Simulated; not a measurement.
# Magnetic state of MnPt from several starts

A self-consistent run ends on one state, which hangs on the start. Several orders of MnPt are therefore started and their energies compared.

Calculated with an electronic-structure code; LDA; plane-wave spin-polarised DFT, collinear, default PAW files, self-consistent single point.

**1. The starting structure**

The structure is tetragonal, space group P4/mmm (No. 123). Conventional cell: a = 2.830 Å, b = 2.830 Å, c = 3.660 Å, α = 90.00°, β = 90.00°, γ = 90.00°. Mn has 8 Pt at 2.71 Å and 4 Mn at 2.83 Å nearest. Pt has 8 Mn at 2.71 Å and 4 Pt at 2.83 Å nearest. Farther neighbours are not listed.

**2. Order 1, typed as ferro +**

A self-consistent run from these starting moments shows which magnetic state they lead to.

All moments start parallel, the simplest order.

Contents of input.yaml:

```yaml
crystal:
  lattice:
    - [2.83, 0.0, 0.0]
    - [0.0, 2.83, 0.0]
    - [0.0, 0.0, 3.66]
  atoms:
    - { symbol: Mn, position: [0.0, 0.0, 0.0], spin: 3.5 }
    - { symbol: Pt, position: [0.5, 0.5, 0.5] }
magnetization:
  spin_polarized: true
kpoints:
  mp_grid: { grid: [12, 12, 10] }
hamiltonian:
  xc: lda
scf:
  occupations: { method: fermi_dirac, width: 0.1 }
  lower_state_search: "off"
checkpoint:
  write: ground.run
  compress: false
  write_wavefunctions: false
  write_every: 100000
```

Command:

```console
$ dft run input.yaml --threads 2 --pin off --max-ram 5120MiB --backend cpu --events-out ev --progress --plain --runs-dir out
```

Numbers of over 12 decimals in the logs are rounded to 6 here.

Output:

```text
Engine: dft, aarch64-unknown-linux-gnu
Pseudopotentials: kind: paw
Pseudopotential: Mn, paw, valence charge 15, recommended cutoff 420 eV (normal), Mn.paw
Pseudopotential: Pt, paw, valence charge 18, recommended cutoff 420 eV (normal), Pt.paw
Functional definition: SPW92
  exchange = slater_x
  correlation = pw_c
Crystal: 2 atoms, lattice volume = 29.313 Å³
Basis set: ecut = 420 eV, 545 PW (Γ)
Bands: 23, of which v1, the nominal top of the filled ones, is band 17 counted from 1 (16 counted from 0)
Symmetry: 16 space group operations
Space group: P4/mmm (ITA 123), of the structure as read, at distance tolerance 3.1e-5 Å
Magnetic group: BNS 123.339 (UNI 999), of the structure as read, at distance tolerance 3.1e-5 Å
k-points: 168 of 1440
Non-local potential: Mn, projectors of the file, l = 0: 3, l = 1: 2, l = 2: 3, l = 3: 1
Non-local potential: Pt, projectors of the file, l = 0: 3, l = 1: 2, l = 2: 2, l = 3: 1
PAW form: soft (Blöchl's): semilocal exchange-correlation on the pseudo side does not see the compensation charge
PAW frozen core: Mn, regenerated for the run's functional, and the local potential with it (the file was generated under x = pbe(κ = 0.804, μ = 0.219515), c = pbe(β = 0.066725))
PAW frozen core: Pt, regenerated for the run's functional, and the local potential with it (the file was generated under x = pbe(κ = 0.804, μ = 0.219515), c = pbe(β = 0.066725))
PAW one-centre angular grid: Mn, 590 points (default); XC on 64 Gauss nodes
PAW one-centre angular grid: Pt, 590 points (default); XC on 64 Gauss nodes
Initial density: superposition of atomic densities (chi_scale 0.1, normalization cell)
Starting moments: Σ|m| = 3.5 μB on 1 of 2 sites
Initial wavefunctions: pseudopotential atomic-orbital guess
Functional: x = slater, c = lda
SCF iter   1: F=—  HF=-16088.462578 eV  |F-HF|=—  |Δ(HF+E_count)|=         —  Δρ=1.42e-1 (↑8.61e-2 ↓1.42e-1)  dr2=2.29e1  dr2_m=5.01e-1  M=2.555 μB ∫|m|=2.672 μB  β_m=0.30  ethr=3.10e-3  ⟨swp⟩=4.2  Hψ=27940  notcnv=0
preconditioner: auto → none  [metal: Δε(μ)=0.011 eV  Ē_g=8.746 eV  σ=0.100 eV  W_gap=0.03  n_scr=6 (ndim 8)  ℏωp=28.3 eV  f_vac=0.000  D(μ)=2.78/eV (n_scr^D=36)  sad-step TF]
SCF iter   2: F=—  HF=-16086.729184 eV  |F-HF|=—  |Δ(HF+E_count)|=    1.73e0  Δρ=5.64e-2 (↑5.64e-2 ↓4.49e-2)  dr2=1.99e0  dr2_m=6.03e-2  M=3.531 μB ∫|m|=3.556 μB  β_m=0.30  ethr=3.10e-3  ⟨swp⟩=3.5  Hψ=17436  notcnv=0  defer=57
SCF iter   3: F=—  HF=-16086.345170 eV  |F-HF|=—  |Δ(HF+E_count)|=   3.84e-1  Δρ=2.05e-2 (↑1.87e-2 ↓2.05e-2)  dr2=6.49e-2  dr2_m=7.69e-2  M=3.719 μB ∫|m|=3.749 μB  β_m=0.30  ethr=3.10e-3  ⟨swp⟩=2.6  Hψ=15697  notcnv=0  defer=64
SCF iter   4: F=—  HF=-16086.353000 eV  |F-HF|=—  |Δ(HF+E_count)|=   7.83e-3  Δρ=1.77e-2 (↑1.74e-2 ↓1.77e-2)  dr2=1.19e-2  dr2_m=7.34e-2  M=3.813 μB ∫|m|=3.844 μB  β_m=0.30  ethr=1.97e-4  ⟨swp⟩=1.4  Hψ=8513  notcnv=0  defer=64
Mixer restart at iter 4: flushing history
spin-set hold released at iteration 4 (the charge has settled, or the pull on large starting moments outlasts its swing): the magnetisation degrees of freedom join the quasi-Newton model from the next iteration; the mixer history was flushed
SCF iter   5: F=—  HF=-16086.364255 eV  |F-HF|=—  |Δ(HF+E_count)|=   1.13e-2  Δρ=1.52e-2 (↑1.40e-2 ↓1.52e-2)  dr2=7.10e-3  dr2_m=5.28e-2  M=3.860 μB ∫|m|=3.892 μB  β_m=0.49  ethr=3.62e-5  ⟨swp⟩=1.0  Hψ=7696  notcnv=0  defer=64
SCF iter   6: F=—  HF=-16086.432332 eV  |F-HF|=—  |Δ(HF+E_count)|=   6.81e-2  Δρ=1.80e-2 (↑1.80e-2 ↓1.62e-2)  dr2=4.61e-1  dr2_m=1.89e-3  M=3.887 μB ∫|m|=3.932 μB  β_m=0.22  ethr=2.15e-5  ⟨swp⟩=2.1  Hψ=14730  notcnv=0  defer=64  recentre
SCF iter   7: F=—  HF=-16086.381547 eV  |F-HF|=—  |Δ(HF+E_count)|=   5.08e-2  Δρ=6.94e-3 (↑6.93e-3 ↓6.94e-3)  dr2=3.12e-4  dr2_m=1.27e-2  M=3.952 μB ∫|m|=3.990 μB  β_m=0.49  ethr=2.15e-5  ⟨swp⟩=2.0  Hψ=17167  notcnv=0  defer=63
SCF iter   8: F=—  HF=-16086.385640 eV  |F-HF|=—  |Δ(HF+E_count)|=   4.09e-3  Δρ=5.33e-4 (↑5.33e-4 ↓4.31e-4)  dr2=8.74e-5  dr2_m=5.17e-5  M=4.026 μB ∫|m|=4.068 μB  β_m=0.63  ethr=9.44e-7  ⟨swp⟩=2.0  Hψ=14001  notcnv=0  defer=62
SCF iter   9: F=—  HF=-16086.385679 eV  |F-HF|=—  |Δ(HF+E_count)|=   3.82e-5  Δρ=3.98e-4 (↑3.98e-4 ↓1.32e-4)  dr2=3.65e-5  dr2_m=1.60e-5  M=4.027 μB ∫|m|=4.068 μB  β_m=0.78  ethr=2.65e-7  ⟨swp⟩=2.2  Hψ=13293  notcnv=0  defer=62
SCF iter  10: F=—  HF=-16086.385684 eV  |F-HF|=—  |Δ(HF+E_count)|=   5.65e-6  Δρ=1.46e-4 (↑1.46e-4 ↓4.93e-5)  dr2=4.90e-6  dr2_m=2.00e-6  M=4.029 μB ∫|m|=4.070 μB  β_m=0.68  ethr=1.11e-7  ⟨swp⟩=2.4  Hψ=10864  notcnv=0  defer=62
SCF iter  11: F=—  HF=-16086.385683 eV  |F-HF|=—  |Δ(HF+E_count)|=   1.04e-6  Δρ=4.41e-5 (↑3.52e-5 ↓4.41e-5)  dr2=1.17e-6  dr2_m=2.09e-7  M=4.029 μB ∫|m|=4.071 μB  β_m=0.62  ethr=1.48e-8  ⟨swp⟩=2.0  Hψ=11345  notcnv=0  defer=62
SCF iter  12: F=—  HF=-16086.385683 eV  |F-HF|=—  |Δ(HF+E_count)|=   1.79e-7  Δρ=1.76e-5 (↑5.68e-6 ↓1.76e-5)  dr2=2.18e-7  dr2_m=1.61e-8  M=4.029 μB ∫|m|=4.071 μB  β_m=0.67  ethr=3.55e-9  ⟨swp⟩=2.4  Hψ=11621  notcnv=0  defer=62
SCF iter  13: F=-16086.385683 eV  HF=-16086.385683 eV  |F-HF|=2.27e-8  |Δ(HF+E_count)|=   1.30e-8  Δρ=6.52e-6 (↑1.86e-6 ↓6.52e-6)  dr2=2.64e-8  dr2_m=1.87e-9  M=4.029 μB ∫|m|=4.070 μB  ethr=3.03e-10  ⟨swp⟩=2.0  Hψ=14367  notcnv=0
SCF 1 converged in 13 iterations: F = -16086.385683 eV  dr2 = 2.64e-8
  greatest PAW one-centre occupation: 1.003 electrons in one spin orbital (limit 2), on the Mn atom at site 0 (counted from 0), in its partial waves of l = 1
SCF converged after 13 iterations
Magnetization: 4.0291 μB (18.5146 up, 14.4854 down)
Absolute magnetization: 4.0710 μB (∫|ρ↑−ρ↓|, with the PAW one-centre terms)
Spin contamination: 0.0789 ħ² per cell (⟨S²⟩ above its minimum at these occupations)
Per-site moments (μB) at R_I (Å): [(3.568660, 1.118579), (0.349110, 1.118579)]
Free energy (F): -16086.385683 eV
Harris-Foulkes:  -16086.385683 eV  (|F-HF|=2.27e-8)
Internal energy: -16086.326025 eV  (E = F + TS)
E sigma→0 (E₀):  -16086.355854 eV
Entropy (-TS):   -0.059658 eV (-29.829 meV/atom)
Fermi energy:    19.018443 eV
--- Per-component energies (eV) ---
  E_band       = -379.950861
  E_kinetic    = 939.827403
  E_local      = -3352.450185  (includes V_loc(G=0)·N_el)
  E_nonlocal   = 457.044638
  E_hartree    = 1309.962703
  E_xc         = -372.391978
  E_vxc        = -446.865011  (∫ρ·V_xc dr)
  E_paw        = -10422.620848  (= ΣΔE_a)
  E_vpaw       = -597.434731  (= ΣTr[D̂ρ^β])
  E_aug_tail   = 0.000161  (compensation charges beyond the density's cutoff)
  E_ewald      = -4646.545741
  E_core_change = 0.847823  (= ΣΔE_core)
  E_smearing   = -0.059658  (= −TS)
  E_closure    = -0.000000  (closes the sum)
  Σ components = -16086.385683   (vs F -16086.385683, Δ=0.00e0)
```

Wall time 5.8 s (2 threads of Arm Neoverse V2, shared host); peak memory 0.41 GiB; 11 s of CPU time.

In the SCF lines HF is the Harris–Foulkes energy and dr2 the Hartree energy of the density residual, in eV; the loop may stop once dr2 is under the threshold and the program's other checks hold. Hψ counts applications of the Hamiltonian.

Site moment by atom:

| atom | site moment (μB) |
| --- | --- |
| Mn1 | 3.57 |
| Pt2 | 0.35 |

The run ends ferromagnetic, with moments up to 3.57 μB.

**3. Order 2, typed as antiferro q=(1/2,1/2,1/2) +−**

Wavevectors q are in fractions of the reciprocal vectors of the first cell as typed.

Opposed moments come next.

The cell is doubled to 4 atoms to hold this order.

input.yaml, the sections that differ from step 2:

```yaml
crystal:
  lattice:
    - [5.66, 0.0, 0.0]
    - [2.83, 2.83, 0.0]
    - [2.83, 0.0, 3.66]
  atoms:
    - { symbol: Mn, position: [0.0, 0.0, 0.0], spin: 3.5 }
    - { symbol: Mn, position: [0.5, 0.0, 0.0], spin: -3.5 }
    - { symbol: Pt, position: [0.75, 0.5, 0.5] }
    - { symbol: Pt, position: [0.25, 0.5, 0.5] }
kpoints:
  mp_grid: { grid: [12, 12, 12] }
# magnetization, hamiltonian, scf, checkpoint: as in step 2
```

Output:

```text
[...]
Crystal: 4 atoms, lattice volume = 58.625 Å³
Basis set: ecut = 420 eV, 1129 PW (Γ)
Bands: 44, of which v1, the nominal top of the filled ones, is band 33 counted from 1 (32 counted from 0)
Symmetry: 16 space group operations
[...]
k-points: 163 of 1728
[...]
Starting moments: Σ|m| = 7 μB on 2 of 4 sites
Starting magnetic order: antiferromagnet; a translation exchanges its spin sublattices: spin-degenerate at every k-point
[...]
SCF iter   1: F=—  HF=-32177.200979 eV  |F-HF|=—  |Δ(HF+E_count)|=         —  Δρ=1.06e-1 (↑1.06e-1 ↓1.06e-1)  dr2=3.93e1  dr2_m=5.15e-1  M=0.000 μB ∫|m|=5.704 μB  β_m=0.30  ethr=3.10e-3  ⟨swp⟩=5.1  Hψ=22610  notcnv=0  defer=88
[...]
spin=Collinear: Kerker preconditioning applied to the charge; magnetization (m = ρ↑ − ρ↓) channel mixes plain (no charge-response kernel on spin).
SCF iter   2: F=—  HF=-32173.970860 eV  |F-HF|=—  |Δ(HF+E_count)|=    3.23e0  Δρ=4.47e-2 (↑4.47e-2 ↓4.47e-2)  dr2=3.16e0  dr2_m=2.64e-2  M=0.000 μB ∫|m|=6.760 μB  β_m=0.30  ethr=3.10e-3  ⟨swp⟩=3.3  Hψ=14481  notcnv=0  defer=194
[...]
SCF iter  12: F=-32173.308562 eV  HF=-32173.308562 eV  |F-HF|=3.12e-9  |Δ(HF+E_count)|=   6.24e-8  Δρ=1.29e-6 (↑1.29e-6 ↓1.29e-6)  dr2=5.41e-9  dr2_m=5.07e-11  M=0.000 μB ∫|m|=7.367 μB  ethr=1.52e-10  ⟨swp⟩=2.2  Hψ=13246  notcnv=0
SCF 1 converged in 12 iterations: F = -32173.308562 eV  dr2 = 5.41e-9
[...]
SCF converged after 12 iterations
Magnetization: 0.0000 μB (33.0000 up, 33.0000 down)
Absolute magnetization: 7.3837 μB (∫|ρ↑−ρ↓|, with the PAW one-centre terms)
[...]
Per-site moments (μB) at R_I (Å): [(3.488640, 1.118579), (-3.488640, 1.118579), (-1.0159241263517404e-16, 1.118579), (1.0159241263517402e-16, 1.118579)]
Free energy (F): -32173.308562 eV
[...]
Internal energy: -32173.238389 eV  (E = F + TS)
E sigma→0 (E₀):  -32173.273475 eV
Entropy (-TS):   -0.070173 eV (-17.543 meV/atom)
Fermi energy:    18.951322 eV
[...]
```

Elapsed: 9.6 s, on 2 threads; peak memory 0.69 GiB.

Site moment by atom:

| atom | site moment (μB) |
| --- | --- |
| Mn1 | 3.49 |
| Mn2 | -3.49 |
| Pt3 | 0.00 |
| Pt4 | 0.00 |

The run ends antiferromagnetic, with moments up to 3.49 μB, 134 meV an atom below the first run in free energy.

**4. Run 3 (antiferro q=(0,0,1/2) +−)**

The density is converged from the given moments; the state reached depends on that start.

The cell is doubled to 4 atoms to hold this order.

This run holds the same structure in another cell (a 5.660 → 2.830 Å, b 4.002 → 2.830 Å, c 4.626 → 7.320 Å, α 64.4 → 90.0°, β 52.3 → 90.0°, γ 45.0 → 90.0°).

input.yaml, the sections that differ from step 3:

```yaml
crystal:
  lattice:
    - [2.83, 0.0, 0.0]
    - [0.0, 2.83, 0.0]
    - [0.0, 0.0, 7.32]
  atoms:
    - { symbol: Mn, position: [0.0, 0.0, 0.0], spin: 3.5 }
    - { symbol: Mn, position: [0.0, 0.0, 0.5], spin: -3.5 }
    - { symbol: Pt, position: [0.5, 0.5, 0.25] }
    - { symbol: Pt, position: [0.5, 0.5, 0.75] }
kpoints:
  mp_grid: { grid: [12, 12, 5] }
# magnetization, hamiltonian, scf, checkpoint: as in step 3
```

Output:

```text
[...]
Crystal: 4 atoms, lattice volume = 58.625 Å³
Basis set: ecut = 420 eV, 1133 PW (Γ)
Bands: 44, of which v1, the nominal top of the filled ones, is band 33 counted from 1 (32 counted from 0)
Symmetry: 16 space group operations
[...]
k-points: 84 of 720
[...]
Starting moments: Σ|m| = 7 μB on 2 of 4 sites
[...]
Absolute magnetization: 7.6671 μB (∫|ρ↑−ρ↓|, with the PAW one-centre terms)
[...]
Per-site moments (μB) at R_I (Å): [(3.563290, 1.118579), (-3.563290, 1.118579), (6.410022104396972e-16, 1.118579), (-6.177306332335833e-16, 1.118579)]
Free energy (F): -32172.897804 eV
[...]
Internal energy: -32172.789076 eV  (E = F + TS)
E sigma→0 (E₀):  -32172.843440 eV
Entropy (-TS):   -0.108728 eV (-27.182 meV/atom)
Fermi energy:    19.089539 eV
[...]
[key lines of the parts left out:]
SCF converged after 12 iterations
Magnetization: 0.0000 μB (33.0000 up, 33.0000 down)
```

Wall time 5.2 s (2 threads); peak memory 0.51 GiB; 10 s of CPU time.

Site moment by atom:

| atom | site moment (μB) |
| --- | --- |
| Mn1 | 3.56 |
| Mn2 | -3.56 |
| Pt3 | 0.00 |
| Pt4 | 0.00 |

The run ends antiferromagnetic, with moments up to 3.56 μB, 31.6 meV an atom below the first run in free energy.

**5. Order 4, typed as antiferro q=(0,1/2,0) +−**

This order needs a doubled cell of 4 atoms.

This run holds the same structure in another cell (b 2.830 → 5.660 Å, c 7.320 → 3.660 Å).

input.yaml, the sections that differ from step 4:

```yaml
crystal:
  lattice:
    - [2.83, 0.0, 0.0]
    - [0.0, 5.66, 0.0]
    - [0.0, 0.0, 3.66]
  atoms:
    - { symbol: Mn, position: [0.0, 0.0, 0.0], spin: 3.5 }
    - { symbol: Mn, position: [0.0, 0.5, 0.0], spin: -3.5 }
    - { symbol: Pt, position: [0.5, 0.25, 0.5] }
    - { symbol: Pt, position: [0.5, 0.75, 0.5] }
kpoints:
  mp_grid: { grid: [12, 6, 10] }
# magnetization, hamiltonian, scf, checkpoint: as in step 4
```

Output:

```text
[...]
Crystal: 4 atoms, lattice volume = 58.625 Å³
Basis set: ecut = 420 eV, 1127 PW (Γ)
Bands: 44, of which v1, the nominal top of the filled ones, is band 33 counted from 1 (32 counted from 0)
Symmetry: 8 space group operations
[...]
k-points: 168 of 720
[...]
Starting moments: Σ|m| = 7 μB on 2 of 4 sites
[...]
Absolute magnetization: 7.5806 μB (∫|ρ↑−ρ↓|, with the PAW one-centre terms)
[...]
Per-site moments (μB) at R_I (Å): [(3.548097, 1.118579), (-3.548097, 1.118579), (-7.69439783150953e-17, 1.118579), (8.788540542344411e-17, 1.118579)]
Free energy (F): -32173.210487 eV
[...]
Internal energy: -32173.144293 eV  (E = F + TS)
E sigma→0 (E₀):  -32173.177390 eV
Entropy (-TS):   -0.066193 eV (-16.548 meV/atom)
Fermi energy:    19.019240 eV
[...]
[key lines of the parts left out:]
SCF converged after 11 iterations
Magnetization: 0.0000 μB (33.0000 up, 33.0000 down)
```

Run time: 9.9 s. Hardware: 2 threads; peak memory 0.69 GiB; 20 s of CPU time.

The run ends antiferromagnetic, with moments up to 3.55 μB, 110 meV an atom below the first run in free energy.

[end of part 1 of 2]

[Logs and program files are shortened in this print: banners, set-up blocks, solver, clock and traceback lines can be left out without a mark of their own.]

[Logs are printed without paths, hosts, clocks, repeated set-up lines and the standing remarks that a program may print on its own settings, such as how far it seeks lower states.]

[Hosts, paths, dates, database ids (printed as entryN), source tags and the programs' standing remarks are cut or masked in the printed files.]

[Where a cell is said to come from a database of computed structures, the database is the Materials Project.]
